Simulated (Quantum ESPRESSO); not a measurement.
# Monolayer T-TiS2: surface electronic structure, part 5 of 5

Aim: the bands that angle-resolved photoemission would see on monolayer T-TiS2, and the vacuum level.

Quantum ESPRESSO 7.5; DFT, PBEsol, plane waves, ultrasoft GBRV pseudopotentials, scalar-relativistic.

So far, gap on the k-mesh (eV): step 3 (relaxation) 0.0560; step 4 (self-consistent run) 0.0671.

## Step 6: Bands by layer (continued)

A(k,E), middle over k along the path and E. Zero: valence-band maximum.

Ten even steps from '_' (0.01 eV⁻¹) to '@' (1.60 eV⁻¹), each cell a mean:
```
**==::....::--++====::..__..::----------::........::----==**
..::::::--::::::....__________..::::....____________........
::::::::::::::....______________......::::::----::::::::::::
@@@@@@%%##**++==--::..______..::==++**##%%%%%%@@@@@@@@@@@@@@
********++++==========--::--======----------==========++****
::::::::----======++**********==--::::............::----::::
________________......--**--......::::------::::::....______
____________________..::..::::..____________....____________
______________....::::..____::::::....______________________
________....__........................::::........__________
........____......______________..______........::::........
==--::....::::......................................::----==
....::----::..::::::--++++++==--::::::::::------------::....
____......::::..::::::......::::::....::....________....____
..........::====--..__________..::==--::......____........::
::::::::::......::::::::::::::::::....::..____________..::::
______________________......____________....______......____
____________________________________________......__________
____________________________________________________________
____________________________________________________________
____________________________________________________________
____________________________________________________________
```
Columns: k along the path (Å⁻¹) from 0 to 2.90; rows upwards: E (eV) from -7.67 to 3.39.

Peaks of A(k,E) at the labelled points: for each region the eleven nearest the zero at most, each over 6 % of that point's highest, and the highest may be left out; weight and spread sum the levels within three half widths or 0.3 eV, so near peaks share levels. Peaks of the spectral function, the first 40 of 54 rows:

```csv
point,weight on,E (eV),A (1/eV),weight near the peak,rms spread of levels (eV)
K,total,-4.23,4.329,3,0.073
K,total,-2.41,3.89,3,0.121
K,total,1.05,1.98,3,0.275
K,total,1.61,3.406,3,0.275
K,total,3.29,3.249,2,0
K,top,-4.23,1.394,0.976,0.075
K,top,-2.43,1.218,1.001,0.127
K,top,1.07,0.171,0.316,0.246
K,top,1.63,0.412,0.316,0.246
K,top,3.29,0.634,0.393,0
K,middle,-4.25,0.766,0.508,0.063
K,middle,-2.39,0.951,0.61,0.063
K,middle,1.05,1.217,1.888,0.274
K,middle,1.61,2.144,1.888,0.274
K,middle,3.29,1.478,0.905,0
Γ,total,-4.65,1.652,1,0
Γ,total,-2.89,3.266,2,0
Γ,total,-1.37,1.775,1,0
Γ,total,0.03,3.981,4,0.196
Γ,total,0.37,4.022,4,0.196
Γ,total,1.11,1.959,1,0
Γ,top,-4.65,0.437,0.266,0
Γ,top,-2.89,0.712,0.433,0
Γ,top,-1.37,0.552,0.317,0
Γ,top,0.01,1.367,0.961,0.143
Γ,top,1.13,0.442,0.234,0
Γ,middle,-4.65,0.597,0.363,0
Γ,middle,-2.89,1.225,0.756,0
Γ,middle,-1.37,0.31,0.16,0
Γ,middle,0.39,2.085,1.363,0.103
Γ,middle,1.11,0.615,0.287,0
M,total,-5.31,1.669,1,0
M,total,-4.09,1.738,1,0
M,total,-2.83,3.282,2,0.03
M,total,-1.91,2.047,2,0.227
M,total,-1.47,1.983,2,0.227
M,total,0.07,1.717,1,0
M,total,1.47,2.04,2,0.186
M,total,1.81,2.034,2,0.186
M,top,-5.31,0.526,0.314,0
```

States with weight above 0.08 nearest the zero at K of the zone, within the window kept, -5.3 to 3.4 eV (levels that the program groups as degenerate share a row):

```csv
E (eV),"weight, total","weight, top","weight, middle"
-4.27,2.00,0.61,0.40
-4.11,1.00,0.36,0.10
-2.65,1.00,0.42,0.04
-2.40,2.00,0.58,0.57
1.03,1.00,0.07,0.62
1.62,2.00,0.24,1.27
3.28,2.00,0.39,0.91
```

States with weight above 0.08 nearest the zero at Γ of the zone, within the window kept, -5.3 to 3.4 eV (levels that the program groups as degenerate share a row):

```csv
E (eV),"weight, total","weight, top","weight, middle"
-4.65,1.00,0.27,0.36
-2.90,2.00,0.43,0.76
-1.37,1.00,0.32,0.16
0.00,2.00,0.81,0.10
0.39,2.00,0.15,1.26
1.12,1.00,0.23,0.29
```

States with weight above 0.08 nearest the zero at M of the zone, within the window kept, -5.3 to 3.4 eV (levels that the program groups as degenerate share a row):

```csv
E (eV),"weight, total","weight, top","weight, middle"
-5.32,1.00,0.32,0.20
-4.11,1.00,0.37,0.12
-2.86,1.00,0.28,0.32
-2.80,1.00,0.28,0.22
-1.92,1.00,0.33,0.20
-1.46,1.00,0.37,0.11
0.07,1.00,0.21,0.37
1.45,1.00,0.02,0.88
1.82,1.00,0.05,0.73
```

## Step 7: Other settings: self-consistent run

The geometry of step 4 again, with the density grid and the solver changed.

This step: DFT, PBEsol, plane waves, ultrasoft GBRV pseudopotentials, scalar-relativistic; changed: ecutrho = 160.0, diagonalization = "ppcg" (Quantum ESPRESSO 7.5).

Other settings are tried.

The input, scf.in:

```
&control
  calculation = 'scf'
  prefix = 'pes'
  outdir = './tmp'
  pseudo_dir = './pp'
  tprnfor = .true.
/
&system
  ibrav = 0
  nat = 3
  ntyp = 2
  ecutwfc = 40.0
  ecutrho = 160.0
  occupations = 'smearing'
  nbnd = 20
  smearing = 'fd'
  degauss = 0.00147
/
&electrons
  conv_thr = 1.8e-08
  mixing_beta = 0.3
  electron_maxstep = 120
  mixing_mode = 'local-TF'
  diagonalization = 'ppcg'
/
ATOMIC_SPECIES
S 32.0600 s_pbesol_v1.4.uspp.F.UPF
Ti 47.8670 ti_pbesol_v1.4.uspp.F.UPF
CELL_PARAMETERS angstrom
 3.412000230 0.000000000 0.000000000
 -1.706000110 2.954877500 0.000000000
 0.000000000 0.000000000 17.847501030
ATOMIC_POSITIONS crystal
S 0.333333330 0.666666670 0.578022540
Ti 0.000000000 0.000000000 0.500000000
S 0.666666670 0.333333330 0.421977460
K_POINTS automatic
12 12 1 0 0 0
```

The run is started by

```bash
> OMP_NUM_THREADS=1 mpirun -n 4 pw.x -nk 4 -in scf.in > scf.out
```

The program printed:

```text
[banner, memory and clock lines left out]
Program PWSCF v.7.5 starts

          URL

 %%%%%%%%%%%%%%%%%%%%%%%%%%%%%%%%%%%%%%%%%%%%%%%%%%%%%%%%%%%%%%%%%%%%%%%%%%%%%%
     Error in routine iosys (1):
     PPCG diagonalization not supported anymore (Dec. 2024)
 %%%%%%%%%%%%%%%%%%%%%%%%%%%%%%%%%%%%%%%%%%%%%%%%%%%%%%%%%%%%%%%%%%%%%%%%%%%%%%

     stopping ...
MPI_ABORT was invoked on rank 2 in communicator MPI_COMM_WORLD
  Errorcode: 1

NOTE: invoking MPI_ABORT causes Open MPI to kill all MPI processes.
You may or may not see output from other processes, depending on
exactly when Open MPI kills them.

"abort". This may have caused other processes in the application to be
terminated by signals sent by prterun (as reported here).
```

The job ended after 1.6 s (4 MPI ranks of AMD EPYC (Zen 3), shared host).

The run ended with an error.

## Step 8: Outcome

```json
{
  "ionisation potential": "5.80 eV",
  "electron affinity (Kohn–Sham)": "5.73 eV"
}
```

In words: The valence top of monolayer T-TiS2 lies 5.80 eV below the vacuum and the lowest empty level 5.73 eV. The gap on the path is indirect, from Γ to M. The in-plane lattice is the parent's, not this functional's own, and band edges are sensitive to such strain. The affinity uses the Kohn–Sham gap, which is too small, so the true affinity is lower and the true ionisation potential usually higher.

[Logs are printed without paths, hosts, clocks, repeated set-up lines and the standing remarks that a program may print on its own settings, such as how far it seeks lower states.]

[Hosts, paths, dates, database ids (printed as entryN), source tags and the programs' standing remarks are cut or masked in the printed files.]

[Maps of the electrostatic potential energy from the unnamed code leave out the sawtooth potential of an applied field or a dipole correction, so their vacuum need not be flat; work functions include it.]
